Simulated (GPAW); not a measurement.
## Near-edge structure at the Cu K edge of Cu2S (C2/c)

How do site, polarisation and core hole shape the Cu K edge of Cu2S (C2/c)?

Method: X-ray absorption from dipole matrix elements to empty bands, plane-wave PAW LDA, in GPAW 26.7.0.

## 1. The starting structure

The structure is monoclinic, space group C2/c (No. 15). The conventional cell has a = 4.002 Å, b = 6.773 Å, c = 7.174 Å, α = 90.00°, β = 92.25°, γ = 90.00°. Nearest to Cu lie 3 S at 2.25 to 2.36 Å. Cu has 2 S at 2.17 Å nearest. S has 5 Cu at 2.17 to 2.36 Å nearest. Farther neighbours and most contacts between anions are not listed.

Structure file:

```xyz
6
Lattice="2.0008 -3.3863 0.0000 2.0008 3.3863 0.0000 -0.2822 0.0000 7.1682" Properties=species:S:1:pos:R:3 pbc="T T T"
Cu    1.9303    3.2665    1.7921
Cu    1.7892   -3.2665    5.3762
Cu    1.0004    1.6932    0.0000
Cu    0.8593   -1.6932    3.5841
S     1.9303    0.9028    1.7921
S     1.7892   -0.9028    5.3762
```

## 2. Ground state of the crystal

The ground state comes first: it tells whether the system has a gap, which decides how the excited electron is treated.

scf.py

```python
import numpy as np
from ase import Atoms
from ase.parallel import parprint, paropen
from gpaw import GPAW, PW, FermiDirac, Mixer, MixerDif, setup_paths
from gpaw.test import gen
setup_paths.insert(0, '.')
gen('Cu', name='nch1s', xcname='LDA', corehole=(1, 0, 0), write_xml=True)
from gpaw.mpi import world
world.barrier()

atoms = Atoms('Cu4S2',
    cell=[[2.00083669, -3.38631189, 0],
     [2.00083669, 3.38631189, 0],
     [-0.2822139, 0, 7.16821458]],
    scaled_positions=[[0.01769423, 0.98230577, 0.25],
     [0.98230577, 0.01769423, 0.75],
     [0, 0.5, 0],
     [0.5, 0, 0.5],
     [0.36670425, 0.63329575, 0.25],
     [0.63329575, 0.36670425, 0.75]],
    pbc=True)
atoms.calc = calc = GPAW(legacy_gpaw=True, mode=PW(430, force_complex_dtype=True), xc='LDA', setups={0: 'nch1s'},
    kpts={'size': (7, 7, 4), 'gamma': True}, occupations=FermiDirac(0.05),
    charge=0, mixer=Mixer(0.1, 5, 50), maxiter=150,
    convergence={'density': 0.0001, 'eigenstates': 1e-6}, txt='scf.txt')
energy = atoms.get_potential_energy() + calc.get_reference_energy()
ef = calc.get_fermi_level()
out = dict(energy=energy, fermi=ef, forces=atoms.get_forces().tolist())
parprint(f'all-electron energy {energy:.4f} eV, Fermi level {ef:.4f} eV')
ev = np.array([[calc.get_eigenvalues(k, s) for k in range(len(calc.get_ibz_k_points()))] for s in range(calc.get_number_of_spins())])
out['homo'], out['lumo'], out['counts'] = ev[ev < ef].max(), ev[ev > ef].min(), sorted(set((ev < ef).sum((0, 2)).tolist()))
out['filled'] = (ev[:, 0] < ef).sum(1).tolist()
import json
with paropen('out.json', 'w') as f:
    json.dump(out, f)
```

The run is started by

```sh
$ OMP_NUM_THREADS=1 mpirun -n 4 gpaw python scf.py
```

Numbers of over 12 decimals in the logs are rounded to 6 here.

The program printed:

```text
Input parameters:
  convergence: {density: 0.0001,
                eigenstates: 1e-06}
  kpts: {gamma: True,
         size: (7, 7, 4)}
  maxiter: 150
  mixer: {backend: pulay,
          beta: 0.1,
          method: separate,
          nmaxold: 5,
          weight: 50}
  mode: {ecut: 430.0,
         force_complex_dtype: True,
         name: pw}
  occupations: {fixmagmom: False,
                name: fermi-dirac,
                width: 0.05}
  setups: {0: nch1s}

Initialize ...

[... PAW data sets ...]

Reference energy: -201453.556082  # eV

Spin-paired calculation

[... convergence settings ...]
Symmetries present (total): 1
  [... symmetry matrices ...]

196 k-points: 7 x 7 x 4 Monkhorst-Pack grid + [0.000000,0.000000,1/8]
99 k-points in the irreducible part of the Brillouin zone
       k-points in crystal coordinates                weights
   0:     0.00000000    0.00000000    0.00000000          1/196
   1:     0.00000000    0.00000000    0.25000000          2/196
   2:     0.00000000    0.00000000    0.50000000          1/196
   3:     0.00000000    0.14285714   -0.25000000          2/196
   4:     0.00000000    0.14285714    0.00000000          2/196
   5:     0.00000000    0.14285714    0.25000000          2/196
   6:     0.00000000    0.14285714    0.50000000          2/196
   7:     0.00000000    0.28571429   -0.25000000          2/196
   8:     0.00000000    0.28571429    0.00000000          2/196
   9:     0.00000000    0.28571429    0.25000000          2/196
          ...
  98:     0.42857143    0.42857143    0.50000000          2/196

Wave functions: Plane wave expansion
  Cutoff energy: 430.000 eV
  Number of coefficients (min, max): 1949, 1990
  Pulay-stress correction: 0.000000 eV/Ang^3 (de/decut=0.000000)
  Using FFTW library
  Wavefunction extrapolation:
    Improved wavefunction reuse through dual PAW basis

Occupation numbers: Fermi-Dirac:
  width: 0.0500  # eV

Eigensolver
   Davidson(niter=2)

Densities:
  Coarse grid: 20*20*35 grid
  Fine grid: 40*40*70 grid
  Total Charge: 0.000000

Density mixing:
  Method: separate
  Backend: pulay
  Linear mixing parameter: 0.1
  old densities: 5
  Width of damping distribution: 1.1
  Damping of long wavelength oscillations: 50

[... Hamiltonian set-up ...]
Number of atoms: 6
Number of atomic orbitals: 44
Number of bands in calculation: 38
Number of valence electrons: 56
Bands to converge: occupied

... initialized

Initializing position-dependent things.

Density initialized from atomic densities
Creating initial wave functions:
  38 bands from LCAO basis set

          S
         Cu
             Cu
        Cu
            S
          Cu

Atomic positions and initial magnetic moments

Positions:
   0 Cu     1.930283    3.266476    1.792054    ( 0.0000,  0.0000,  0.0000)
   1 Cu     1.789176   -3.266476    5.376161    ( 0.0000,  0.0000,  0.0000)
   2 Cu     1.000418    1.693156    0.000000    ( 0.0000,  0.0000,  0.0000)
   3 Cu     0.859311   -1.693156    3.584107    ( 0.0000,  0.0000,  0.0000)
   4 S      1.930283    0.902762    1.792054    ( 0.0000,  0.0000,  0.0000)
   5 S      1.789176   -0.902762    5.376161    ( 0.0000,  0.0000,  0.0000)

Unit cell:
           periodic     x           y           z      points  spacing
  1. axis:    yes    2.000837   -3.386312    0.000000    20     0.1722
  2. axis:    yes    2.000837    3.386312    0.000000    20     0.1722
  3. axis:    yes   -0.282214    0.000000    7.168215    35     0.2048

  Lengths:   3.933250   3.933250   7.173768
  Angles:   91.146681  91.146681 118.845705

Effective grid spacing dv^(1/3) = 0.1907

iter:   1   -31.221136
iter:   2   -29.207980   -0.99  -1.29
iter:   3   -28.294331   -0.91  -1.47
iter:   4   -28.259848   -2.34  -1.65
iter:   5   -28.180384   -2.55  -1.75
iter:   6   -29.104487   -0.95  -2.11
iter:   7   -28.204507   -1.50  -1.66
iter:   8   -28.145010   -1.85  -2.18
iter:   9   -28.144519   -3.18  -2.83
iter:  10   -28.142312c  -4.01  -2.91
iter:  11   -28.142291c  -4.16  -3.38
iter:  12   -28.142170c  -5.10  -3.49
iter:  13   -28.142174c  -5.90  -3.83
iter:  14   -28.142158c  -5.78  -4.14c
iter:  15   -28.142163c  -6.32c -4.21c

Converged after 15 iterations.

Dipole moment: (0.000000, 0.000000, -0.000000) |e|*Ang

Energy contributions relative to reference atoms: (reference = -201453.556082)

Kinetic:        -22.446482
Potential:      +14.406588
External:        +0.000000
XC:             -20.524879
Entropy (-ST):   -0.002008
Local:           +0.423613
SIC:             +0.000000
--------------------------
Free energy:    -28.143167
Extrapolated:   -28.142163

Showing only first 2 kpts
 Kpt  Band  Eigenvalues  Occupancy
  0    26      5.72179    1.93421
  0    27      5.77677    1.81464
  0    28      6.44888    0.00003
  0    29      6.74364    0.00000

  1    26      5.65248    1.98313
  1    27      5.83395    1.51452
  1    28      6.75858    0.00000
  1    29      6.99454    0.00000

Fermi level: 5.89083

Gap: 0.096 eV
Transition (v -> c):
  (s=0, k=1, n=27, [0.00, 0.00, 0.25]) -> (s=0, k=64, n=28, [0.29, 0.29, 0.00])
Direct/indirect transitions are different
Direct gap: 0.672 eV
Transition at: (s=0, k=0, n=27, [0.00, 0.00, 0.00])

Forces in eV/Ang:
  0 Cu   -0.00001    0.00453    0.00017
  1 Cu    0.00001   -0.00453   -0.00017
  2 Cu    0.00000    0.00000   -0.00000
  3 Cu   -0.00000    0.00000    0.00000
  4 S    -0.00001    0.06182    0.00003
  5 S     0.00001   -0.06182   -0.00003
Scalar-relativistic atomic LDA calculation for Cu (Copper, Z=29)
Core hole in 1s state (1s occupation: 2.0)
600 radial gridpoints.
|------------------------------------------------|
|------------------------------------------------|
[... the atom generator's iteration count ...]

Energy contributions:
-------------------------
Kinetic:    +1675.285700
XC:           -64.895881
Potential:  -3262.312180
-------------------------
Total:      -1651.922361

state      eigenvalue         ekin         rmax
-----------------------------------------------
1s^2.0 :  -324.467727   418.664247        0.034
2s^2.0 :   -38.956231    78.634526        0.197
2p^6.0 :   -33.679353    76.825479        0.158
3s^2.0 :    -4.193271    17.288793        0.614
3p^6.0 :    -2.647366    15.189343        0.619
3d^10.0:    -0.195673     9.285239        0.600
4s^1.0 :    -0.178486     1.169252        2.257
4p^0.0 :    -0.028757     0.396770        3.504
-----------------------------------------------
(units: Bohr and Hartree)

Generating PAW setup
Kinetic energy of the core from tauc = 1596.294566
Cutoffs:
rc(s)=2.200
rc(p)=2.200
rc(d)=2.000
rc(vbar)=1.800
rc(comp)=2.000
rc(nct)=2.200

Kinetic energy of the core states: 1581.264061
Charge: 0.0
Core electrons: 18.0
Valence electrons: 11.0
Pseudo-core charge: 0.387458
Shape function alpha=2.500
Pseudo-electron charge 4.216968
state    eigenvalue         norm
--------------------------------
4s(1) :    -0.178486     1.057125
*s    :     0.821514
4p(0) :    -0.028757     1.001617
*p    :     0.971243
3d(10):    -0.195673     0.277238
*d    :     0.804327
--------------------------------

Diagonalizing with gridspacing h=0.050

state   all-electron     PAW
-------------------------------
4s:      -0.178486    -0.178572
4p:      -0.028757    -0.028678
3d:      -0.195673    -0.196155
*f:                    0.071609
-------------------------------
all-electron energy -201481.6982 eV, Fermi level 5.8908 eV
```

Run time: 23 s. Hardware: 4 MPI ranks of Intel Xeon 6975P-C (Granite Rapids), shared host; peak memory 0.24 GiB.

The mesh shows a gap of only 0.10 eV, so the system is treated as a metal and the core electron is put at the Fermi level (neutral cell).

## 3. Spectrum without a core hole, Cu atom 1

Without a hole the spectrum is the empty density of states of the right symmetry on the absorber, weighted by matrix elements. It needs only the small cell and serves as the baseline. The data set with a hole of occupation 0 only carries the core orbital.

The absorber has 2 S at 2.25 Å and 1 S at 2.36 Å (distorted trigonal planar, site symmetry 2).

xas.py

```python
import numpy as np
from ase import Atoms
from ase.parallel import parprint, paropen
from gpaw import GPAW, PW, FermiDirac, Mixer, MixerDif, setup_paths
from gpaw.test import gen
setup_paths.insert(0, '.')
gen('Cu', name='nch1s', xcname='LDA', corehole=(1, 0, 0), write_xml=True)
from gpaw.mpi import world
world.barrier()

atoms = Atoms('Cu4S2',
    cell=[[2.00083669, -3.38631189, 0],
     [2.00083669, 3.38631189, 0],
     [-0.2822139, 0, 7.16821458]],
    scaled_positions=[[0.01769423, 0.98230577, 0.25],
     [0.98230577, 0.01769423, 0.75],
     [0, 0.5, 0],
     [0.5, 0, 0.5],
     [0.36670425, 0.63329575, 0.25],
     [0.63329575, 0.36670425, 0.75]],
    pbc=True)
atoms.calc = calc = GPAW(legacy_gpaw=True, mode=PW(430, force_complex_dtype=True), xc='LDA', setups={0: 'nch1s'},
    kpts={'size': (10, 10, 5), 'gamma': True}, occupations=FermiDirac(0.1),
    charge=0, mixer=Mixer(0.1, 5, 50), maxiter=150,
    convergence={'density': 0.0001, 'eigenstates': 1e-6}, txt='scf.txt')
energy = atoms.get_potential_energy() + calc.get_reference_energy()
ef = calc.get_fermi_level()
out = dict(energy=energy, fermi=ef, forces=atoms.get_forces().tolist())
parprint(f'all-electron energy {energy:.4f} eV, Fermi level {ef:.4f} eV')
ev = np.array([[calc.get_eigenvalues(k, s) for k in range(len(calc.get_ibz_k_points()))] for s in range(calc.get_number_of_spins())])
out['homo'], out['lumo'], out['counts'] = ev[ev < ef].max(), ev[ev > ef].min(), sorted(set((ev < ef).sum((0, 2)).tolist()))
out['filled'] = (ev[:, 0] < ef).sum(1).tolist()

from ase.units import Ha
from gpaw.xas import dipole_matrix_elements
nb = int(calc.get_number_of_electrons() / 2) + 61
top, nb = nb, nb + 8 + nb // 12
nscf = calc.fixed_density(kpts={'size': (5, 5, 3), 'gamma': True}, nbands=nb,
    convergence={'bands': top, 'eigenstates': 5e-3}, maxiter=60, txt='nscf.txt')
cell = atoms.cell.array
ops = [cell.T @ U.T @ np.linalg.inv(cell.T) for U in nscf.wfs.kd.symmetry.op_scc]
E = np.arange(-25, 34, 0.1)
fwhm = np.interp(E, [4, 25], [1.55, 3.5])
Y, X, zero, highest = 0, 0, 1e9, 1e9
for spin in range(nscf.get_number_of_spins()):
    wfs = nscf.wfs
    mine = wfs.bd.get_slice()  # this rank's bands
    A = dipole_matrix_elements(wfs.setups[0])
    eps = np.zeros((wfs.kd.nibzkpts, nb))
    d = np.zeros((3, A.shape[1], wfs.kd.nibzkpts, nb), complex)
    for kpt in wfs.kpt_u:
        if kpt.s == spin and 0 in kpt.P_ani:
            eps[kpt.k, mine] = kpt.eps_n * Ha
            d[:, :, kpt.k, mine] = (kpt.weight * wfs.nspins / 2) ** 0.5 * np.inner(A, kpt.P_ani[0])
    world.sum(eps)
    world.sum(d)
    T = np.einsum('amkn,bmkn->abkn', d, d.conj()).real
    T = sum(np.einsum('ai,ijkn,bj->abkn', R, T, R) for R in ops) / len(ops)
    empty = eps > ef
    zero, highest = min(zero, eps[empty].min()), min(highest, eps[:, top - 1].min())
    lines = [(eps, T, empty)] if spin == 0 else lines + [(eps, T, empty)]
for eps, T, empty in lines:
    f = np.einsum('aakn->akn', T).reshape(3, -1)
    x = eps.ravel() - zero
    w = np.interp(x, E, fwhm) / 2.35482
    g = np.exp(-0.5 * ((E[:, None] - x) / w) ** 2) / (w * (2 * np.pi) ** 0.5)
    Y = Y + (f * empty.ravel()) @ g.T
    X = X + (f * ~empty.ravel()) @ g.T
out.update(E=E.round(2).tolist(), xas=Y.tolist(), xes=X.tolist(), zero=zero, valid=highest - zero, nk=len(eps), nb=nb)
for i in range(0, len(E), 10):
    parprint(f'{E[i]:7.2f}', *(f'{v:10.3e}' for v in Y[:, i]))
import json
with paropen('out.json', 'w') as f:
    json.dump(out, f)
```

The run is started by

```sh
$ OMP_NUM_THREADS=1 mpirun -n 4 gpaw python xas.py
```

The program printed:

```text
Input parameters:
  convergence: {density: 0.0001,
                eigenstates: 1e-06}
  kpts: {gamma: True,
         size: (10, 10, 5)}
  maxiter: 150
  mixer: {backend: pulay,
          beta: 0.1,
          method: separate,
          nmaxold: 5,
          weight: 50}
  mode: {ecut: 430.0,
         force_complex_dtype: True,
         name: pw}
  occupations: {fixmagmom: False,
                name: fermi-dirac,
[...]
*d    :     0.804327
--------------------------------

Diagonalizing with gridspacing h=0.050

state   all-electron     PAW
-------------------------------
4s:      -0.178486    -0.178572
4p:      -0.028757    -0.028678
3d:      -0.195673    -0.196155
*f:                    0.071609
-------------------------------
all-electron energy -201481.6991 eV, Fermi level 5.9013 eV
[...]
32.00  2.152e-07  1.888e-07  1.627e-07
  33.00  2.247e-07  1.850e-07  1.604e-07
[key lines of the parts left out:]
Converged after 15 iterations.
Dipole moment: (0.000000, 0.000000, -0.000000) |e|*Ang
Free energy:    -28.148353
Fermi level: 5.90128
```

The job ended after 62 s (4 MPI ranks; peak memory 0.41 GiB).

The Cu K spectrum, Cu atom 1, no core hole (energy from the lowest empty level; intensity scaled to a mean of 1 over the first 20 eV; polarised curves are means over the symmetry-equivalent atoms):

```csv
E (eV),isotropic,ε ∥ x,ε ∥ y,ε ∥ z
-2.00,0.00,0.00,0.00,0.00
-1.25,0.01,0.00,0.00,0.03
-0.50,0.08,0.01,0.01,0.22
0.25,0.24,0.03,0.06,0.62
1.00,0.38,0.11,0.16,0.85
1.75,0.42,0.24,0.27,0.75
2.50,0.46,0.32,0.36,0.70
3.25,0.57,0.42,0.54,0.74
4.00,0.64,0.51,0.68,0.74
4.75,0.65,0.55,0.72,0.67
5.50,0.72,0.69,0.73,0.73
6.25,0.91,0.89,0.79,1.05
7.00,1.09,0.95,0.92,1.40
7.75,1.20,1.08,1.16,1.36
8.50,1.27,1.32,1.41,1.09
9.25,1.30,1.42,1.51,0.96
10.00,1.22,1.31,1.35,1.00
10.75,1.12,1.18,1.13,1.04
11.50,1.16,1.27,1.15,1.07
12.25,1.28,1.43,1.33,1.08
13.00,1.30,1.43,1.44,1.04
13.75,1.23,1.24,1.35,1.08
14.50,1.17,1.05,1.18,1.28
15.25,1.19,0.95,1.08,1.53
16.00,1.21,0.94,1.06,1.64
16.75,1.21,0.98,1.07,1.57
17.50,1.20,1.04,1.12,1.45
18.25,1.21,1.11,1.18,1.35
19.00,1.24,1.17,1.25,1.29
19.75,1.27,1.24,1.32,1.24
20.50,1.30,1.32,1.38,1.19
21.25,1.29,1.34,1.39,1.15
22.00,1.24,1.28,1.33,1.13
22.75,1.18,1.18,1.25,1.11
23.50,1.13,1.12,1.18,1.08
24.25,1.11,1.14,1.15,1.03
25.00,1.13,1.23,1.17,0.98
25.75,1.19,1.37,1.24,0.97
26.50,1.29,1.52,1.35,1.00
27.25,1.36,1.61,1.43,1.05
28.00,1.37,1.59,1.44,1.09
28.75,1.31,1.48,1.37,1.09
29.50,1.22,1.34,1.25,1.08
30.25,1.16,1.25,1.16,1.06
31.00,1.13,1.24,1.13,1.03
31.75,1.14,1.29,1.15,1.00
```

Main maxima below 30 eV (height): 9.2 eV (1.30), 12.8 eV (1.31), 20.8 eV (1.30) and 27.8 eV (1.38). A K edge sees empty p states on the absorber.

The same matrix elements for filled bands give the Cu K emission of Cu atom 1 (ground-state approximation; energy from the lowest empty level, largest value 1):

```csv
E (eV),emission
-24.00,0.00
-23.25,0.00
-22.50,0.00
-21.75,0.00
-21.00,0.00
-20.25,0.00
-19.50,0.00
-18.75,0.00
-18.00,0.00
-17.25,0.00
-16.50,0.00
-15.75,0.03
-15.00,0.16
-14.25,0.28
-13.50,0.15
-12.75,0.02
-12.00,0.00
-11.25,0.00
-10.50,0.00
-9.75,0.00
-9.00,0.01
-8.25,0.09
-7.50,0.27
-6.75,0.53
-6.00,0.89
-5.25,0.95
-4.50,0.61
-3.75,0.57
-3.00,0.74
-2.25,0.85
-1.50,0.76
-0.75,0.45
0.00,0.14
0.75,0.02
1.50,0.00
2.25,0.00
3.00,0.00
```

Emission maxima: -14.2 eV (0.28), -5.6 eV (1.00) and -2.2 eV (0.85).

## 4. Reference energy of the supercell

The photon energy needs a difference of total energies, so the cell and mesh of the coming hole run are first run without a hole.

scf.py, as its differences from that of step 2:

```diff
@@ -10,15 +10,27 @@
 
-atoms = Atoms('Cu4S2',
-    cell=[[2.00083669, -3.38631189, 0],
-     [2.00083669, 3.38631189, 0],
-     [-0.2822139, 0, 7.16821458]],
-    scaled_positions=[[0.01769423, 0.98230577, 0.25],
-     [0.98230577, 0.01769423, 0.75],
-     [0, 0.5, 0],
-     [0.5, 0, 0.5],
-     [0.36670425, 0.63329575, 0.25],
-     [0.63329575, 0.36670425, 0.75]],
+atoms = Atoms('Cu12S6',
+    cell=[[0, 6.77262378, 0],
+     [-6.00251006, -3.38631189, 0],
+     [1.71862279, -3.38631189, 7.16821458]],
+    scaled_positions=[[0.48230577, 0.75, 0.25],
+     [0.14897244, 0.08333333, 0.25],
+     [0.8156391, 0.41666667, 0.25],
+     [0.85102756, 0.91666667, 0.75],
+     [0.51769423, 0.25, 0.75],
+     [0.1843609, 0.58333333, 0.75],
+     [0.16666667, 0.83333333, 0],
+     [0.83333333, 0.16666667, 0],
+     [0.5, 0.5, 0],
+     [0, 0, 0.5],
+     [0.66666667, 0.33333333, 0.5],
+     [0.33333333, 0.66666667, 0.5],
+     [0.13329575, 0.75, 0.25],
+     [0.79996242, 0.08333333, 0.25],
+     [0.46662908, 0.41666667, 0.25],
+     [0.20003758, 0.91666667, 0.75],
+     [0.86670425, 0.25, 0.75],
+     [0.53337092, 0.58333333, 0.75]],
     pbc=True)
 atoms.calc = calc = GPAW(legacy_gpaw=True, mode=PW(430, force_complex_dtype=True), xc='LDA', setups={0: 'nch1s'},
-    kpts={'size': (7, 7, 4), 'gamma': True}, occupations=FermiDirac(0.05),
+    kpts={'size': (3, 3, 3), 'gamma': True}, occupations=FermiDirac(0.1),
     charge=0, mixer=Mixer(0.1, 5, 50), maxiter=150,
```

The run is started by

```sh
$ OMP_NUM_THREADS=1 mpirun -n 4 gpaw python scf.py
```

The program printed:

```text
Input parameters:
  convergence: {density: 0.0001,
                eigenstates: 1e-06}
  kpts: {gamma: True,
         size: (3, 3, 3)}
  maxiter: 150
  mixer: {backend: pulay,
          beta: 0.1,
          method: separate,
          nmaxold: 5,
          weight: 50}
  mode: {ecut: 430.0,
         force_complex_dtype: True,
         name: pw}
  occupations: {fixmagmom: False,
                name: fermi-dirac,
[...]
*s    :     0.821514
4p(0) :    -0.028757     1.001617
*p    :     0.971243
3d(10):    -0.195673     0.277238
*d    :     0.804327
--------------------------------

Diagonalizing with gridspacing h=0.050

state   all-electron     PAW
-------------------------------
4s:      -0.178486    -0.178572
4p:      -0.028757    -0.028678
3d:      -0.195673    -0.196155
*f:                    0.071609
-------------------------------
all-electron energy -604445.0986 eV, Fermi level 5.8394 eV
[key lines of the parts left out:]
Converged after 15 iterations.
Dipole moment: (-0.000000, 0.000000, -0.000000) |e|*Ang
Free energy:    -84.449837
Fermi level: 5.83941
```

The job ended after 52 s (4 MPI ranks; peak memory 0.39 GiB; 3.5 min of CPU time).

Reference energy: -604445.099 eV with the cores included.

(Part 1 of 4 ends here.)

[Banner, clock and machine lines of the logs are left out without a mark of their own.]

[Logs are printed without paths, hosts, clocks, repeated set-up lines and the standing remarks that a program may print on its own settings, such as how far it seeks lower states.]

[Hosts, paths, dates, database ids (printed as entryN), source tags and the programs' standing remarks are cut or masked in the printed files.]

[Lists of maxima count a maximum above −3 eV only where it reaches 4 % of the highest in the window and stands out from its surroundings by 2 % of it (1.5 % where it reaches 55 %); shoulders and weaker maxima are passed over, and of the rest the first, up to two pre-edge ones and the few strongest are named.]
